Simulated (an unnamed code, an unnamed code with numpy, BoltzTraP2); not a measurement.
# GaN: gap and masses at several levels of theory, part 2 of 2

Wanted: gap, extrema and masses of GaN under several levels of theory at one cell.

unnamed code; DFT PBEsol, scalar-relativistic, plane waves, PAW (the session's first sound run).

So far, gap on the ground-state mesh (eV): step 2 (the cell as tabulated, PBEsol) 1.92; step 7 (curvature at the band edges, PBE) 1.98; step 8 (ground state, r2SCAN) 2.40; step 9 (effective masses, r2SCAN) 2.40; step 10 (self-consistent run, PBEsol with spin–orbit coupling, PBEsol spin-orbit) 1.92.

The database entry behind the starting cell differs from later determinations by our own check (about 0.3 % short, ideal inner coordinate), so it need not match the best structure at ambient conditions.

## 11. Effective masses, PBEsol with spin–orbit coupling (continued)

Principal masses from central differences at 0.008 and 0.03 1/Å; none where several bands meet, where no mass tensor could be fitted or where the gap at the point is too small for a parabola; none for the valence maximum, since another band lies close below it and the curvature changes within a few kT or between the two step lengths. Band extrema:

```csv
band,point,k1,k2,k3,valleys in the zone,degeneracy,E - E_VBM (eV),direct gap there (eV),m1 (m_e),m2 (m_e),m3 (m_e),DOS mass of one valley (m_e),conductivity mass (m_e),non-parabolicity (1/eV)
conduction,Γ,0,0,0,1,2,1.918,1.918,0.159,0.175,0.175,0.17,0.17,-
valence,Γ,0,0,0,1,2,0,1.918,-,-,-,-,-,-
```

The gap goes from 1.92 eV at the first level to 1.92 eV, with spin–orbit coupling as the only change.

## 12. Self-consistent run, r2SCAN with spin–orbit coupling

The same cell under r2SCAN with spin–orbit coupling, with the cutoff that its files recommend.

This step: DFT r2SCAN, spin-orbit coupling, plane waves, PAW (unnamed code).

The input, input.yaml:

```yaml
crystal:
  lattice:
    - [3.1800001247, 0.0, 0.0]
    - [-1.5900000623, 2.753960892, 0.0]
    - [0.0, 0.0, 5.166]
  atoms:
    - { symbol: Ga, position: [0.3333333333, 0.6666666667, -0.0010513031] }
    - { symbol: Ga, position: [0.6666666667, 0.3333333333, 0.4989486969] }
    - { symbol: "N", position: [0.3333333333, 0.6666666667, 0.3760513031] }
    - { symbol: "N", position: [0.6666666667, 0.3333333333, 0.8760513031] }
kpoints:
  mp_grid: { grid: [12, 12, 6] }
hamiltonian:
  xc: r2scan
  pseudopotentials: { kind: paw_fr }
scf:
  occupations: { method: gaussian, width: 0.01 }
output:
  forces: true
  stress: true
  eigenvalues: true
  populations: true
  write_density: true
  write_potential: true
  elf: true
  volumetric_format: npy
magnetization:
  noncollinear: true
  spin_orbit: true
```

Started as:

```console
dft run input.yaml --threads 4 --pin off --max-ram 9216MiB --backend cpu --events-out ev --progress --plain --runs-dir out
```

It took 36 s on 4 threads of Arm Neoverse V1, shared host; peak memory 0.86 GiB; 2.4 min of CPU time.

Numbers from this step:

- free energy: -8347.7861 eV
- pressure: 1.051 GPa
- energy per atom: -2086.9465 eV
- gap on the ground-state mesh: 2.395 eV
- direct gap on the ground-state mesh: 2.395 eV

Between step 8 and this run (r2SCAN spin-orbit) the value for the gap on the ground-state mesh moves from 2.40 eV to 2.39 eV.

## 13. Curvature at the band edges, r2SCAN with spin–orbit coupling

Against step 11, at the same geometry, the functional and the cutoff change.

input.yaml, the sections that differ from step 12:

```yaml
scf:
  occupations: { method: gaussian, width: 0.01 }
  n_extra_bands: 20
output:
  eigenvalues: true
  eigenstates:
    kpoints:
      - [0.0, 0.0, 0.0]
      - [0.004048902, -0.002024451, 0.0]
      - [0.0, 0.003506452, 0.0]
      - [0.0, 0.0, 0.006577555]
      - [0.002863006, 0.001047933, 0.0]
      - [0.002863006, -0.003910939, 0.0]
      - [0.002863006, -0.001431503, 0.004651034]
      - [0.002863006, -0.001431503, -0.004651034]
      [... 98 more points cut here ...]
checkpoint:
  read: start.run
  write: ck
  compress: false
  write_wavefunctions: false
  write_every: 100000
# crystal, kpoints, hamiltonian, magnetization: as in step 12
```

It took 44 s on 4 threads; peak memory 0.92 GiB; 2.9 min of CPU time.

Numbers from this step:

```
gap                             : 2.395 eV
valence splittings              : 0.0037, 0.0275 eV below the top, at the valence-band maximum
least direct gap at the extrema : 2.395 eV
```

Principal masses from central differences at 0.008 and 0.03 1/Å; none where several bands meet, where no mass tensor could be fitted or where the gap at the point is too small for a parabola; none for the valence maximum, since another band lies close below it and the curvature changes within a few kT or between the two step lengths. Band extrema:

```csv
band,point,k1,k2,k3,valleys in the zone,degeneracy,E - E_VBM (eV),direct gap there (eV),m1 (m_e),m2 (m_e),m3 (m_e),DOS mass of one valley (m_e),conductivity mass (m_e),non-parabolicity (1/eV)
conduction,Γ,0,0,0,1,2,2.395,2.395,0.173,0.19,0.19,0.184,0.184,-
valence,Γ,0,0,0,1,2,0,2.395,-,-,-,-,-,-
```

The gap goes from 1.92 eV at the first level to 2.39 eV.

## 14. The levels side by side

This step: a comparison of the levels above (unnamed code with numpy post-processing).

Conductivity masses. Electrons: from the curvature at the edge. Holes: thermal values at 300 K, over all valleys and branches. CPU times add up the ground-state, band and mass runs of each level on shared hosts; where the first level's ground state is a relaxation, they do not compare like with like.

```csv
level,gap (eV),VBM,CBM,electron conductivity mass (mₑ),hole conductivity mass (mₑ),CPU (s)
"PBEsol, PAW",1.921,Γ,Γ,0.17,1.57,106
"LDA, PAW",1.986,Γ,Γ,0.178,1.55,57
"PBE, PAW",1.978,Γ,Γ,0.173,1.58,58
"r2SCAN, PAW",2.397,Γ,Γ,0.184,1.53,103
"PBEsol, spin-orbit coupling, PAW",1.918,Γ,Γ,0.17,1.58,315
"r2SCAN, spin-orbit coupling, PAW",2.395,Γ,Γ,0.184,1.55,594
```

## 15. Results

| Quantity | Value |
| --- | --- |
| PBEsol, PAW | gap 1.92 eV, Γ to Γ, electron conductivity mass 0.17 mₑ |
| LDA, PAW | gap 1.99 eV, Γ to Γ, electron conductivity mass 0.178 mₑ |
| PBE, PAW | gap 1.98 eV, Γ to Γ, electron conductivity mass 0.173 mₑ |
| r2SCAN, PAW | gap 2.40 eV, Γ to Γ, electron conductivity mass 0.184 mₑ |
| PBEsol, spin-orbit coupling, PAW | gap 1.92 eV, Γ to Γ, electron conductivity mass 0.17 mₑ |
| r2SCAN, spin-orbit coupling, PAW | gap 2.39 eV, Γ to Γ, electron conductivity mass 0.184 mₑ |

What this shows: The electron mass moves less than the gap (0.17 to 0.18 mₑ), so the choice among these levels matters little for it. At the common cell the levels leave pressures from -4.5 to 7.3 GPa; each relaxed on its own would give another gap. Spin–orbit coupling changes the gap by 0.00 eV. The widest gap comes from a level without spin–orbit coupling, which acts on the edges that have heavy-atom p or d character. Every level here is semilocal, and such functionals tend to give gaps that are too small, so their spread is no measure of the error. All levels share one cell, so the differences come from the level of theory, with the cutoffs and files that go with it.

Calculation against experiment:

| quantity | measured | PBEsol | LDA | PBE | r2SCAN | PBEsol spin-orbit | r2SCAN spin-orbit |
| --- | --- | --- | --- | --- | --- | --- | --- |
| band gap (direct gap) (eV) | 3.4 | 1.92 (-1.48 eV) | 1.99 (-1.41 eV) | 1.98 (-1.42 eV) | 2.40 (-1.00 eV) | 1.92 (-1.48 eV) | 2.39 (-1.01 eV) |
| effective mass (band mass at the minimum) (m_e) | 0.2 | 0.17 (-15.0 %) | - | - | - | - | - |

Cost of the run behind each value, in core time: PBEsol 21 s, LDA 17 s, PBE 19 s, r2SCAN 33 s, PBEsol spin-orbit 1.7 min, r2SCAN spin-orbit 3 min.

Measured values from arxiv:2008.11387 (2020) and pmc:6823545 (2019).

How well it matches: For the band gap, of the levels listed nearest comes r2SCAN (-1.00 eV, a clear miss) and farthest PBEsol spin-orbit (-1.48 eV, a clear miss). Local and semilocal functionals usually give gaps below the measured ones. Zero-point and thermal motion shift the measured gap. The effective mass is off by -15.0 %: fair agreement.

[Launcher and loader lines and one remark on files are left out of these logs.]

[Logs are printed without paths, hosts, clocks, repeated set-up lines and the standing remarks that a program may print on its own settings, such as how far it seeks lower states.]

[Hosts, paths, dates, database ids (printed as entryN), source tags and the programs' standing remarks are cut or masked in the printed files.]
